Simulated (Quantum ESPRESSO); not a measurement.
## Magnetic state of CrBr2 from several starts

A self-consistent run ends on one state, which hangs on the start. Several orders of CrBr2 are started in Quantum ESPRESSO and their energies compared.

Calculated with Quantum ESPRESSO 7.5; PBE with U = 3.5 eV on Cr d (ortho-atomic projectors); plane waves with GBRV 1.5 PBE potentials, no spin-orbit coupling.

**1. Set-up**

Symmetry: C2/m, No. 12, monoclinic system. The conventional cell has a = 7.489 Å, b = 3.662 Å, c = 6.507 Å, α = 90.00°, β = 96.41°, γ = 90.00°. Nearest to Cr lie 6 Br at 2.55 to 3.20 Å. Br has 3 Cr at 2.55 to 3.20 Å nearest. Farther neighbours and most contacts between anions are not listed.

The cell comes from Materials Project 2023-11-01, a database of computed structures, and need not be the stable phase.

**2. Run 1, typed as ferro +**

The signs are those of the starting moments on the seeded atoms, the atoms that are given a moment.

pw.in

```
&CONTROL
  calculation = 'scf'
  prefix = 'pwscf'
  outdir = './tmp'
  pseudo_dir = './pseudo'
  disk_io = 'nowf'
/
&SYSTEM
  ibrav = 0
  celldm(1) = 8
  nat = 3
  ntyp = 2
  ecutwfc = 40
  ecutrho = 280
  nbnd = 23
  occupations = 'smearing'
  smearing = 'fd'
  degauss = 0.00367493
  nspin = 2
  starting_magnetization(1) = 0.2143
  starting_magnetization(2) = 0
/
&ELECTRONS
  conv_thr = 6d-09
  electron_maxstep = 150
  mixing_beta = 0.3
/
ATOMIC_SPECIES
Cr     51.9961 cr_pbe_v1.5.uspp.F.UPF
Br     79.9040 br_pbe_v1.4.uspp.F.UPF
CELL_PARAMETERS alat
   0.8845498546720   -0.4325240586408    0.0000000000000
   0.8845498546720    0.4325240586408    0.0000000000000
  -0.1716927205632    0.0000000000000    1.5273583845774
ATOMIC_POSITIONS crystal
Cr      0.0000000000    0.0000000000    0.0000000000
Br      0.6457740000    0.6457740000    0.2332280000
Br      0.3542260000    0.3542260000    0.7667720000
K_POINTS automatic
10 10 6 0 0 0
HUBBARD {ortho-atomic}
U Cr-3d 3.5000
```

On the command line:

```
$ OMP_NUM_THREADS=1 mpirun -n 4 pw.x -nk 4 -in pw.in > pw.out
```

What it wrote:

```text
Program PWSCF v.7.5 starts

     Message from routine setup:
     using ibrav=0 with symmetry is DISCOURAGED, use correct ibrav instead

     K-points division:     npool     =       4
     Subspace diagonalization in iterative solution of the eigenvalue problem:

     G-vector sticks info
     --------------------
     sticks:   dense  smooth     PW     G-vecs:    dense   smooth      PW
     Sum        1087     617    195                47327    20441    3717

     Using Slab Decomposition

     bravais-lattice index     =            0
     lattice parameter (alat)  =       8.0000  a.u.
     unit-cell volume          =     598.3751 (a.u.)^3
     number of atoms/cell      =            3
     number of atomic types    =            2
     number of electrons       =        28.00
     number of Kohn-Sham states=           23
     kinetic-energy cutoff     =      40.0000  Ry
     charge density cutoff     =     280.0000  Ry
     scf convergence threshold =      6.0E-09
     mixing beta               =       0.3000
     number of iterations used =            8  plain     mixing
     Exchange-correlation=  SLA  PW   PBX  PBC
                           (   1   4   3   4   0   0   0)
     Hubbard projectors: ortho-atomic
     Hubbard parameters of DFT+U (Dudarev formulation) in eV:
     U(Cr-3d) =  3.5000

     Internal variables: lda_plus_u =T, lda_plus_u_kind = 0

     Internal variables: orbital_resolved =F, hub_pot_fix =F, apply_U = F

     celldm(1)=   8.000000  celldm(2)=   0.000000  celldm(3)=   0.000000
     celldm(4)=   0.000000  celldm(5)=   0.000000  celldm(6)=   0.000000

     crystal axes: (cart. coord. in units of alat)
               a(1) = (   0.884550  -0.432524   0.000000 )
               a(2) = (   0.884550   0.432524   0.000000 )
               a(3) = (  -0.171693   0.000000   1.527358 )

     reciprocal axes: (cart. coord. in units 2 pi/alat)
               b(1) = (  0.565259 -1.156005  0.063542 )
               b(2) = (  0.565259  1.156005  0.063542 )
               b(3) = ( -0.000000  0.000000  0.654725 )

     PseudoPot. # 1 for Cr read from file:
     cr_pbe_v1.5.uspp.F.UPF
     Pseudo is Ultrasoft + core correction, Zval = 14.0
     Generated by new atomic code, or converted to UPF format
     Using radial grid of  857 points,  6 beta functions with:
                l(1) =   0
                l(2) =   0
                l(3) =   1
                l(4) =   1
                l(5) =   2
                l(6) =   2
     Q(r) pseudized with  8 coefficients,  rinner =    0.950   0.950   0.950
                                                       0.950   0.950

     PseudoPot. # 2 for Br read from file:
     br_pbe_v1.4.uspp.F.UPF
     Pseudo is Ultrasoft + core correction, Zval =  7.0
     Generated by new atomic code, or converted to UPF format
     Using radial grid of  879 points,  6 beta functions with:
                l(1) =   0
                l(2) =   0
                l(3) =   1
                l(4) =   1
                l(5) =   2
                l(6) =   2
     Q(r) pseudized with  8 coefficients,  rinner =    1.100   1.100   1.100
                                                       1.100   1.100

     atomic species   valence    mass     pseudopotential
     Cr               14.00    51.99610     Cr( 1.00)
     Br                7.00    79.90400     Br( 1.00)

     Starting magnetic structure
     atomic species   magnetization
     Cr              0.214
     Br              0.000

      4 Sym. Ops., with inversion, found

   Cartesian axes

     site n.     atom                  positions (alat units)
         1        Cr     tau(   1) = (   0.0000000   0.0000000   0.0000000  )
         2        Br     tau(   2) = (   1.1023950   0.0000000   0.3562227  )
         3        Br     tau(   3) = (   0.4950119   0.0000000   1.1711356  )

     number of k points=   172  Fermi-Dirac smearing, width (Ry)=  0.0037

     Number of k-points >= 100: set verbosity='high' to print them.

     Dense  grid:    47327 G-vectors     FFT dimensions: (  45,  45,  72)

     Smooth grid:    20441 G-vectors     FFT dimensions: (  32,  32,  50)

     Check: negative core charge=   -0.000002
     Generating pointlists ...
     new r_m :   0.2480 (alat units)  1.9839 (a.u.) for type    1
     new r_m :   0.2480 (alat units)  1.9839 (a.u.) for type    2

     Initial potential from superposition of free atoms

     starting charge      26.9999, renormalised to      28.0000

     negative rho (up, down):  8.307E-04 5.366E-04

     STARTING HUBBARD OCCUPATIONS:

     =================== HUBBARD OCCUPATIONS ===================
     ------------------------ ATOM    1 ------------------------
     Tr[ns(  1)] (up, down, total) =   3.40000  0.00000  3.40000
     Atomic magnetic moment for atom   1 =   3.40000
     [... lines left out ...]
     Number of occupied Hubbard levels =    3.4000

     Atomic wfc used for Hubbard projectors are orthogonalized

     Starting wfcs are   18 randomized atomic wfcs +    5 random wfcs

     Self-consistent Calculation

     iteration #  1     ecut=    40.00 Ry     beta= 0.30
     Davidson diagonalization with overlap
     ethr =  1.00E-02,  avg # of iterations =  6.1

     =================== HUBBARD OCCUPATIONS ===================
     ------------------------ ATOM    1 ------------------------
     Tr[ns(  1)] (up, down, total) =   4.21891  0.22186  4.44077
     Atomic magnetic moment for atom   1 =   3.99705
     [... lines left out ...]
     Number of occupied Hubbard levels =    4.4408

     Threshold (ethr) on eigenvalues was too large:
     Diagonalizing with lowered threshold

     Davidson diagonalization with overlap
     ethr =  5.45E-04,  avg # of iterations =  2.2

     negative rho (up, down):  4.450E-04 8.684E-04

     total energy              =    -269.22042194 Ry
     estimated scf accuracy    <       0.16656678 Ry

     total magnetization       =     4.00 Bohr mag/cell
     absolute magnetization    =     4.26 Bohr mag/cell

     iteration #  2     ecut=    40.00 Ry     beta= 0.30
     Davidson diagonalization with overlap
     ethr =  5.95E-04,  avg # of iterations =  1.9

     negative rho (up, down):  1.301E-05 1.841E-03

     total energy              =    -269.25083620 Ry
     estimated scf accuracy    <       0.03733675 Ry

     total magnetization       =     4.00 Bohr mag/cell
     absolute magnetization    =     4.19 Bohr mag/cell

     iteration #  3     ecut=    40.00 Ry     beta= 0.30
     Davidson diagonalization with overlap
     ethr =  1.33E-04,  avg # of iterations =  3.1

     negative rho (up, down):  0.000E+00 3.755E-03

     total energy              =    -269.26135094 Ry
     estimated scf accuracy    <       0.01078545 Ry

     total magnetization       =     4.00 Bohr mag/cell
     absolute magnetization    =     4.24 Bohr mag/cell

     [... further iterations left out ...]

     iteration # 10     ecut=    40.00 Ry     beta= 0.30
     Davidson diagonalization with overlap
     ethr =  1.44E-09,  avg # of iterations =  2.0

     negative rho (up, down):  0.000E+00 5.484E-03

     total energy              =    -269.26479473 Ry
     estimated scf accuracy    <       0.00000005 Ry

     total magnetization       =     4.00 Bohr mag/cell
     absolute magnetization    =     4.26 Bohr mag/cell

     iteration # 11     ecut=    40.00 Ry     beta= 0.30
     Davidson diagonalization with overlap
     ethr =  1.86E-10,  avg # of iterations =  2.0

     negative rho (up, down):  0.000E+00 5.484E-03

     total energy              =    -269.26479494 Ry
     estimated scf accuracy    <       0.00000003 Ry

     total magnetization       =     4.00 Bohr mag/cell
     absolute magnetization    =     4.26 Bohr mag/cell

     iteration # 12     ecut=    40.00 Ry     beta= 0.30
     Davidson diagonalization with overlap
     ethr =  1.04E-10,  avg # of iterations =  2.0

     negative rho (up, down):  0.000E+00 5.484E-03

     total energy              =    -269.26479506 Ry
     estimated scf accuracy    <          9.5E-09 Ry

     total magnetization       =     4.00 Bohr mag/cell
     absolute magnetization    =     4.26 Bohr mag/cell

     iteration # 13     ecut=    40.00 Ry     beta= 0.30
     Davidson diagonalization with overlap
     ethr =  3.41E-11,  avg # of iterations =  2.0

     negative rho (up, down):  0.000E+00 5.484E-03

     Magnetic moment per site  (integrated on atomic sphere of radius R)
     atom   1 (R=0.248)  charge= 12.0785  magn=  3.6016
     atom   2 (R=0.248)  charge=  4.8644  magn= -0.0380
     atom   3 (R=0.248)  charge=  4.8644  magn= -0.0380

     End of self-consistent calculation

     =================== HUBBARD OCCUPATIONS ===================
     ------------------------ ATOM    1 ------------------------
     Tr[ns(  1)] (up, down, total) =   4.21504  0.22111  4.43615
     Atomic magnetic moment for atom   1 =   3.99393
     [... lines left out ...]
     Number of occupied Hubbard levels =    4.4361

     Number of k-points >= 100: set verbosity='high' to print the bands.

     the Fermi energy is     4.5329 ev

!    total energy              =    -269.26479515 Ry
     estimated scf accuracy    <          1.4E-09 Ry
     smearing contrib. (-TS)   =      -0.00000000 Ry
     internal energy E=F+TS    =    -269.26479515 Ry

     The total energy is F=E-TS. E is the sum of the following terms:
     one-electron contribution =    -173.83107064 Ry
     hartree contribution      =      94.36717925 Ry
     xc contribution           =     -74.95739927 Ry
     ewald contribution        =    -114.90309980 Ry
     Hubbard energy            =       0.05959531 Ry

     total magnetization       =     4.00 Bohr mag/cell
     absolute magnetization    =     4.26 Bohr mag/cell

     convergence has been achieved in  13 iterations

=------------------------------------------------------------------------------=
   JOB DONE.
=------------------------------------------------------------------------------=
```

It took 3 min on 4 MPI ranks of Arm Neoverse N1, shared host; peak memory 0.82 GiB.

Spin moment in the atom's sphere by atom:

| atom | spin moment in the atom's sphere (μB) |
| --- | --- |
| Cr1 | 3.60 |
| Br2 | -0.04 |
| Br3 | -0.04 |

This step gave:

* smearing term TS: 1.98e-10 eV
* magnetization: 4 μB
* absolute magnetization: 4.264 μB
* final state: ferromagnetic

(Continued in part 2 of 2.)

[Logs and program files are shortened in this print: banners, set-up blocks, solver, clock and traceback lines can be left out without a mark of their own.]

[Logs are printed without paths, hosts, clocks, repeated set-up lines and the standing remarks that a program may print on its own settings, such as how far it seeks lower states.]

[Hosts, paths, dates, database ids (printed as entryN), source tags and the programs' standing remarks are cut or masked in the printed files.]

[Where a cell is said to come from a database of computed structures, the database is the Materials Project.]
